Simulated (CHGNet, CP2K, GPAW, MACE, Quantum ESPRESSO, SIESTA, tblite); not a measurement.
# CP2K on TiSi2(101) slab (72 atoms): settings against a plane-wave reference

Aim: run TiSi2(101) slab (72 atoms) in CP2K and see how near its forces come to a plane-wave reference.

Calculated with CP2K 2026.2; the method is named at each step.

The database entry behind the starting cell is an old determination (1939), so it need not match the best structure at ambient conditions.

### Step 1. Set-up

The cell holds 72 atoms: 24 Ti and 48 Si. Its edges and angles: a = 8.236 Å, b = 9.768 Å, c = 24.411 Å, α = 90.0°, β = 90.0°, γ = 90.0°. It derives from TiSi2 (Fddd (measured, COD)). Fddd (COD entry) TiSi2 (cell 4.773, 8.236, 8.523, 90, 90, 90), (101) slab of 3 repeat layers, 1 x 1 surface cells, 14 Å of vacuum; atoms within 3.5 Å of the bottom held; every coordinate displaced by a Gaussian of 0.03 Å. Then every atom was moved at random, 0.02 Å r.m.s. a Cartesian component. Vacuum lies along c.

The yardstick, on the same geometry:

- method: Kohn-Sham DFT, PBE, SSSP efficiency 1.3.0 pseudopotentials, plane waves (Quantum ESPRESSO 7.5); sssp-pbe-1.3.0-efficiency, cutoffs 45/360 Ry, Γ point
- r.m.s. force component: 0.4693 eV/Å
- longest force: 2.126 eV/Å
- time: 5.7 min on 4 MPI ranks of Arm Neoverse V2, shared host
- CPU time: 23 min

### Step 2. PBE, DZVP-MOLOPT-SR, 800/50 Ry, diagonalisation

Method: Kohn-Sham DFT, PBE, GTH-PBE pseudopotentials, Gaussian and plane waves, DZVP-MOLOPT-SR-GTH, diagonalisation.

The input, input.inp:

```
&GLOBAL
  PROJECT cell
  RUN_TYPE ENERGY_FORCE
  PRINT_LEVEL LOW
&END GLOBAL
&FORCE_EVAL
  METHOD QS
  &DFT
    BASIS_SET_FILE_NAME BASIS_MOLOPT
    POTENTIAL_FILE_NAME GTH_POTENTIALS
    &MGRID
      CUTOFF 800
      REL_CUTOFF 50
      NGRIDS 5
    &END MGRID
    &QS
      EPS_DEFAULT 1.0E-12
    &END QS
    &SCF
      SCF_GUESS ATOMIC
      EPS_SCF 5.0E-06
      MAX_SCF 200
      ADDED_MOS 42
      &DIAGONALIZATION
        ALGORITHM STANDARD
      &END DIAGONALIZATION
      &SMEAR ON
        METHOD FERMI_DIRAC
        ELECTRONIC_TEMPERATURE [K] 580
      &END SMEAR
      &MIXING
        METHOD BROYDEN_MIXING
        ALPHA 0.2
        NBROYDEN 12
        BETA 0.05
      &END MIXING
      &PRINT
        &RESTART OFF
        &END RESTART
      &END PRINT
    &END SCF
    &XC
      &XC_FUNCTIONAL PBE
      &END XC_FUNCTIONAL
    &END XC
    &PRINT
      &MULLIKEN ON
      &END MULLIKEN
      &HIRSHFELD ON
        SHAPE_FUNCTION DENSITY
      &END HIRSHFELD
      &MO ON
        EIGENVALUES T
        OCCUPATION_NUMBERS T
        MO_INDEX_RANGE 229 252
        &EACH
          QS_SCF 0
        &END EACH
        ADD_LAST NUMERIC
      &END MO
    &END PRINT
  &END DFT
  &SUBSYS
    &CELL
      A 8.23600 0.00000 0.00000
      B 0.00000 9.76847 0.00000
      C 0.00000 0.00000 24.41112
    &END CELL
    &TOPOLOGY
      COORD_FILE_NAME structure.xyz
      COORD_FILE_FORMAT XYZ
    &END TOPOLOGY
    &KIND Ti
      BASIS_SET DZVP-MOLOPT-SR-GTH-q12
      POTENTIAL GTH-PBE-q12
    &END KIND
    &KIND Si
      BASIS_SET DZVP-MOLOPT-SR-GTH-q4
      POTENTIAL GTH-PBE-q4
    &END KIND
  &END SUBSYS
  &PRINT
    &FORCES ON
    &END FORCES
  &END PRINT
&END FORCE_EVAL
```

The input, structure.xyz:

```xyz
72

Ti 2.04788 2.42151 6.99379
Ti 6.16934 1.27586 9.02919
Ti 2.07868 7.36220 6.98939
Ti 6.14850 6.19819 9.05848
Ti 0.03385 8.61003 9.12683
Ti 4.05607 9.74131 7.01991
Ti 0.00239 3.74719 9.07337
Ti 4.08794 4.89576 6.99159
Si 4.76650 2.49116 6.99525
Si 3.43425 1.29803 9.09241
Si 4.84763 7.37119 7.00257
Si 3.45467 6.21275 9.05164
Si 5.44762 8.62507 9.08680
Si 6.86380 0.03849 7.01234
Si 5.48724 3.78167 9.09387
Si 6.89254 4.88746 7.03187
Si 0.68145 6.15716 9.12976
Si 7.61591 7.33153 6.99769
Si 0.70154 1.31181 9.11780
Si 7.57144 2.47934 7.00404
Si 1.37772 4.89811 6.96547
Si 2.72266 3.81332 9.08924
Si 1.36396 0.03565 6.98939
Si 2.71541 8.65272 9.12292
Ti 2.05620 0.19224 11.16369
Ti 6.18128 8.83890 13.26159
Ti 2.07663 4.95711 11.08436
Ti 6.22114 3.88092 13.18200
Ti 0.04299 6.31766 13.22839
Ti 4.17870 7.47640 11.14026
Ti 8.20075 1.47064 13.19299
Ti 4.16165 2.56461 11.12732
Si 4.80324 0.16079 11.17028
Si 3.43779 8.75636 13.22839
Si 4.71980 5.01836 11.19592
Si 3.41638 3.83813 13.18396
Si 5.50445 6.29685 13.25670
Si 6.87558 7.44348 11.10145
Si 5.49778 1.42883 13.24523
Si 6.83539 2.57614 11.19616
Si 0.73531 3.89733 13.31944
Si 7.56584 4.95388 11.24181
Si 0.64875 8.80344 13.27794
Si 7.56477 0.17417 11.20031
Si 1.34807 2.59392 11.16101
Si 2.78962 1.44866 13.24840
Si 1.40391 7.40958 11.24254
Si 2.66830 6.27292 13.23620
Ti 2.01642 7.56568 15.30406
Ti 6.20830 6.35595 17.36802
Ti 2.07803 2.65448 15.36314
Ti 6.18244 1.54693 17.43540
Ti 0.03204 3.98456 17.38389
Ti 4.15704 5.13665 15.28844
Ti 8.21467 8.83832 17.36949
Ti 4.06760 0.25945 15.31529
[... 12 atom lines left out ...]
Si 1.39485 0.19771 15.36265
Si 2.68205 8.90035 17.45639
Si 1.30178 5.12493 15.26183
Si 2.76828 4.02744 17.41904
```

Run with:

```
$ OMP_NUM_THREADS=1 mpirun -np 4 cp2k.psmp -i input.inp > output.txt
```

Numbers of over 12 decimals in the logs are rounded to 6 here.

What it wrote:

```text
CP2K| version string:                                       CP2K version 2026.2
 CP2K| Input file name                                                 input.inp
 GLOBAL| Basis set file name                                        BASIS_MOLOPT
 GLOBAL| Potential file name                                      GTH_POTENTIALS
 GLOBAL| Run type                                                   ENERGY_FORCE
 GLOBAL| Total number of message passing processes                             4
 GLOBAL| Number of threads for this process                                    1
 TOTAL NUMBERS AND MAXIMUM NUMBERS
  Total number of            - Atomic kinds:                                   2
                             - Atoms:                                         72
                             - Shell sets:                                    72
                             - Shells:                                       432
                             - Primitive Cartesian functions:                336
                             - Cartesian basis functions:                   1416
                             - Spherical basis functions:                   1248
  Maximum angular momentum of- Orbital basis functions:                        3
                             - Local part of the GTH pseudopotential:          2
                             - Non-local part of the GTH pseudopotential:      3
 SCF PARAMETERS         Density guess:                                    ATOMIC
                        max_scf:                                             200
                        eps_scf:                                        5.00E-06
                        added MOs                                        42    0
                        Mixing method:                            BROYDEN_MIXING
                                                charge density mixing in g-space
                        Smear method:                                FERMI_DIRAC
                        Electronic temperature [K]:                        580.0
                        Electronic temperature [a.u.]:                  1.84E-03
                        Accuracy threshold:                             1.00E-10
 Extrapolation method: initial_guess
 Number of electrons:                                                        480
 Number of occupied orbitals:                                                240
 Number of molecular orbitals:                                               282
 Number of orbital functions:                                               1248
 Number of independent orbital functions:                                   1248
 SCF WAVEFUNCTION OPTIMIZATION
  Step     Update method      Convergence         Total energy    Change
     1 NoMix/Diag. 0.20E+00    1.92176523     -1601.2575666785 -1.60E+03
     2 Broy./Diag. 0.20E+00    1.27898606     -1585.3885762229  1.59E+01
     3 Broy./Diag. 0.20E+00    1.31101084     -1572.2516116348  1.31E+01
     4 Broy./Diag. 0.20E+00    0.43412059     -1607.4162203859 -3.52E+01
[...]
34 Broy./Diag. 0.20E+00    0.00000621     -1586.3603395232  2.47E-06
    35 Broy./Diag. 0.20E+00    0.00000332     -1586.3603475092 -7.99E-06
  *** SCF run converged in    35 steps ***
  Electronic density on regular grids:       -479.9999999999        0.0000000001
  Core density on regular grids:              479.9999999995       -0.0000000005
  Total charge density on r-space grids:       -0.0000000004
  Total charge density g-space grids:          -0.0000000004
  Overlap energy of the core charge distribution:               5.63e-12
  Self energy of the core charge distribution:              -3057.961532
  Core Hamiltonian energy:                                    759.582313
  Hartree energy:                                             948.060449
  Exchange-correlation energy:                               -236.031613
  Electronic entropic energy:                                  -0.00996341
  Fermi energy:                                                 0.130455
  Total energy:                                             -1586.360348
  Total energy (extrapolated to T->0):                      -1586.355366
 MO| EIGENVALUES AND OCCUPATION NUMBERS
 MO|
 MO|  Index      Eigenvalue [a.u.]        Eigenvalue [eV]             Occupation
 MO|    229               0.108794               2.960437               1.999985
 MO|    230               0.110352               3.002830               1.999965
 MO|    231               0.111141               3.024314               1.999946
[...]
MO|    251               0.154775               4.211649               0.000004
 MO|    252               0.154937               4.216042               0.000003
 MO| Sum:                                                             480.000000
 MO| E(Fermi):            0.130455 a.u.          3.549873 eV
 !-----------------------------------------------------------------------------!
                     Mulliken Population Analysis
 #  Atom  Element  Kind  Atomic population                           Net charge
       1     Ti       1         11.878959                              0.121041
       2     Ti       1         11.997135                              0.002865
       3     Ti       1         11.863381                              0.136619
[...]
71     Si       2          4.056326                             -0.056326
      72     Si       2          3.993017                              0.006983
 # Total charge                            480.000000                  0.000000
 !-----------------------------------------------------------------------------!
 !-----------------------------------------------------------------------------!
                           Hirshfeld Charges
  #Atom  Element  Kind  Ref Charge     Population                    Net charge
      1       Ti     1      12.000         11.907                         0.093
      2       Ti     1      12.000         12.014                        -0.014
      3       Ti     1      12.000         11.905                         0.095
[...]
71       Si     2       4.000          4.013                        -0.013
     72       Si     2       4.000          4.008                        -0.008
  Total Charge                                                           -0.000
 !-----------------------------------------------------------------------------!
 ENERGY| Total FORCE_EVAL ( QS ) energy [hartree]          -1586.360360
 FORCES| Atomic forces [hartree/bohr]
 FORCES|   Atom     x               y               z               |f|
 FORCES|      1  7.14303006E-04  1.28442306E-02 -5.58596101E-03   1.40245303E-02
 FORCES|      2 -4.27825236E-03  2.08207612E-02  1.36333789E-02   2.52522585E-02
 FORCES|      3 -2.83572200E-03 -2.95663540E-04 -2.30299683E-03   3.66504169E-03
[...]
FORCES|     71  1.25356593E-02  6.56518248E-04  1.77192624E-02   2.17151107E-02
 FORCES|     72 -3.27963259E-03  3.57873421E-04  2.78739144E-03   4.31898303E-03
 FORCES| Sum     1.75491865E-05  5.58332565E-06  1.79082025E-05
 FORCES| Total atomic force                                       2.56875687E-05
```

Banners, paths, timers and routine set-up lines are dropped from the logs unmarked, and long logs keep their key lines alone; longer cuts are marked.

Numbers from this run, and their distance from the reference:

```yaml
r_m_s_force_component: 0.4691 eV/Å
r_m_s_difference_of_force_components: 24.91 meV/Å
longest_difference_of_force_vectors: 68.37 meV/Å
force_difference_over_r_m_s_force: 5.309 %
slope_of_forces_against_the_reference_s: 0.9983
correlation_of_force_components: 0.9986
```

Length of the force difference by element (eV/Å):

| element | atoms | mean | most |
| --- | --- | --- | --- |
| Si | 48 | 0.042 | 0.068 |
| Ti | 24 | 0.030 | 0.067 |

Local excerpt of 11 atoms (numbers count through the whole input) about Ti8, whose charge lies farthest from its element's mean; x, y, z are measured from there.

| atom | x | y | z | distance (Å) | bonds | Hirshfeld charge (e) | Fx | Fy | Fz (eV/Å) |
| --- | --- | --- | --- | --- | --- | --- | --- | --- | --- |
| Ti8 | 0.00 | 0.00 | 0.00 | 0.00 | 7 | 0.10 | 0.39 | 0.46 | -0.55 |
| Si9 | 0.68 | -2.40 | 0.00 | 2.50 | 7 | -0.05 | 0.02 | -0.33 | 0.31 |
| Si12 | -0.63 | 1.32 | 2.06 | 2.53 | 10 | 0.00 | -0.14 | 0.15 | 0.08 |
| Si11 | 0.76 | 2.48 | 0.01 | 2.59 | 7 | -0.05 | -0.13 | -0.25 | 0.08 |
| Si21 | -2.71 | 0.00 | -0.03 | 2.71 | 7 | -0.05 | -0.13 | 0.09 | 0.36 |
| Si22 | -1.37 | -1.08 | 2.10 | 2.73 | 10 | 0.00 | 0.27 | -0.78 | -0.94 |
| Si15 | 1.40 | -1.11 | 2.10 | 2.76 | 10 | -0.01 | 0.06 | -0.53 | -0.30 |
| Si16 | 2.80 | -0.01 | 0.04 | 2.80 | 7 | -0.01 | -0.41 | -0.30 | -0.51 |
| Ti3 | -2.01 | 2.47 | 0.00 | 3.18 | 7 | 0.10 | -0.15 | -0.02 | -0.12 |
| Ti4 | 2.06 | 1.30 | 2.07 | 3.20 | 10 | -0.02 | 0.32 | 0.27 | -0.01 |
| Ti1 | -2.04 | -2.47 | 0.00 | 3.21 | 7 | 0.09 | 0.04 | 0.66 | -0.29 |

Forces lie 5.3 % from the reference's.

### Step 3. PBE, SZV-MOLOPT-SR, 800/50 Ry, diagonalisation

Method: Kohn-Sham DFT, PBE, GTH-PBE pseudopotentials, Gaussian and plane waves, SZV-MOLOPT-SR-GTH, diagonalisation.

Edit input.inp of step 2 so:

```diff
@@ -22,3 +22,3 @@
       MAX_SCF 200
-      ADDED_MOS 42
+      ADDED_MOS 36
       &DIAGONALIZATION
@@ -73,3 +73,3 @@
     &KIND Ti
-      BASIS_SET DZVP-MOLOPT-SR-GTH-q12
+      BASIS_SET SZV-MOLOPT-SR-GTH-q12
       POTENTIAL GTH-PBE-q12
@@ -77,3 +77,3 @@
     &KIND Si
-      BASIS_SET DZVP-MOLOPT-SR-GTH-q4
+      BASIS_SET SZV-MOLOPT-SR-GTH-q4
       POTENTIAL GTH-PBE-q4
```

structure.xyz is that of step 2.

Run with:

```
$ OMP_NUM_THREADS=2 cp2k.psmp -i input.inp > output.txt
```

What it wrote:

```text
CP2K| version string:                                       CP2K version 2026.2
 CP2K| Input file name                                                 input.inp
 GLOBAL| Basis set file name                                        BASIS_MOLOPT
 GLOBAL| Potential file name                                      GTH_POTENTIALS
 GLOBAL| Run type                                                   ENERGY_FORCE
 GLOBAL| Total number of message passing processes                             1
 GLOBAL| Number of threads for this process                                    2
[... lines left out ...]
                        Smear method:                                FERMI_DIRAC
[... lines left out ...]
 Number of electrons:                                                        480
[... lines left out ...]
  Step     Update method    Convergence         Total energy    Change
[... lines left out ...]
  *** SCF run converged in    36 steps ***
[... lines left out ...]
  Fermi energy:                                                 0.182297
  Total energy:                                             -1582.377708
  Total energy (extrapolated to T->0):                      -1582.373765
[... lines left out ...]
 MO| E(Fermi):            0.182297 a.u.          4.960547 eV
[... lines left out ...]
                           Hirshfeld Charges
  #Atom  Element  Kind  Ref Charge     Population                    Net charge
      1       Ti     1      12.000         11.859                         0.141
      2       Ti     1      12.000         12.002                        -0.002
      3       Ti     1      12.000         11.857                         0.143
[...]
71       Si     2       4.000          4.013                        -0.013
     72       Si     2       4.000          4.032                        -0.032
  Total Charge                                                           -0.000
 !-----------------------------------------------------------------------------!
 ENERGY| Total FORCE_EVAL ( QS ) energy [hartree]          -1582.377749
 FORCES| Atomic forces [hartree/bohr]
 FORCES|   Atom     x               y               z               |f|
 FORCES|      1 -6.24484635E-03  1.47547904E-02 -8.54401355E-03   1.81577012E-02
 FORCES|      2 -7.10531630E-03  2.32436388E-02  1.57132142E-02   2.89423110E-02
 FORCES|      3 -1.05974998E-02  1.31770181E-03 -4.65760649E-03   1.16506068E-02
[...]
FORCES|     71  2.08204098E-02  3.05084512E-03  2.27808466E-02   3.10123216E-02
 FORCES|     72  1.60615564E-03 -7.58060605E-03  1.75106420E-02   1.91485746E-02
 FORCES| Sum     1.15276078E-05  2.50404227E-06  3.51499764E-05
 FORCES| Total atomic force                                       3.70766343E-05
```

Compared with the plane-wave run:

| Quantity | Value |
| --- | --- |
| r.m.s. force component | 0.6069 eV/Å |
| r.m.s. difference of force components | 344.4 meV/Å |
| longest difference of force vectors | 1314 meV/Å |
| force difference over r.m.s. force | 73.4 % |
| slope of forces against the reference's | 1.067 |
| correlation of force components | 0.825 |

This is a coarse setting, run to see what it loses.

Against the first run (5.3 %), the force difference from the reference is 73 %, with 432 basis functions against 1248: the smaller basis costs accuracy.

### Step 4. Side by side

Differences are against the plane-wave reference, forces as r.m.s. over components; share is that over the reference's r.m.s. force, slope the least-squares factor from reference forces to these. Total energies of different programs have different zeros and aren't compared.

| run | Δ force, r.m.s. (meV/Å) | share (%) | slope | cores | CPU time | memory (GiB) |
| --- | --- | --- | --- | --- | --- | --- |
| reference | - | - | - | 4 | 23 min | 5.1 |
| CP2K PBE, DZVP-MOLOPT-SR, 800/50 Ry, diagonalisation | 24.9 | 5.31 | 0.998 | 4 | - | - |
| CP2K PBE, SZV-MOLOPT-SR, 800/50 Ry, diagonalisation (coarse) | 344 | 73.4 | 1.067 | 2 | - | - |

Rows marked coarse were listed beforehand as settings not expected to be converged; some can still land near the reference.

CPU time is summed over cores on a shared host, where runs went side by side, so it is rough. Memory under MPI is the largest rank's times the ranks.

A second geometry, displaced anew (every atom was moved at random, 0.06 Å r.m.s. a Cartesian component), gives an energy difference that all programs can be tested on. The reference puts it at 33.88 meV/atom.

| run | energy less the first geometry's (meV/atom) | error (meV/atom) | force share at the second geometry (%) |
| --- | --- | --- | --- |
| CP2K PBE, DZVP-MOLOPT-SR, 800/50 Ry, diagonalisation | 33.82 | -0.0693 | 3.17 |
| CP2K PBE, SZV-MOLOPT-SR, 800/50 Ry, diagonalisation | 38.98 | 5.10 | 48.1 |

### Step 5. Results

| Item | Value |
| --- | --- |
| nearest in forces | CP2K PBE, DZVP-MOLOPT-SR, 800/50 Ry, diagonalisation, 5.3 % |

**Reading.** The PBE run in local orbitals, coarse settings apart, differs by 5.3 % (CP2K PBE, DZVP-MOLOPT-SR, 800/50 Ry, diagonalisation); basis, grid and potentials can all enter. Runs with settings chosen to be coarse differ by 73 % (CP2K PBE, SZV-MOLOPT-SR, 800/50 Ry, diagonalisation), their programs' other errors included: too far off to be of use. The energy difference between the two geometries, 33.9 meV/atom in the reference, is met best by CP2K PBE, DZVP-MOLOPT-SR, 800/50 Ry, diagonalisation (-0.0693) and worst by CP2K PBE, SZV-MOLOPT-SR, 800/50 Ry, diagonalisation (coarse) (+5.1). The electronic-structure runs sample only Γ, in a cell whose shortest periodic width is 8 Å, which is coarse for a cell with partly filled levels.

[Also dropped from logs without a mark: logging warnings of Python, and SIESTA's first energy breakdown and zero terms.]

[Logs are printed without paths, hosts, clocks, repeated set-up lines and the standing remarks that a program may print on its own settings, such as how far it seeks lower states.]

[Hosts, paths, dates, database ids (printed as entryN), source tags and the programs' standing remarks are cut or masked in the printed files.]
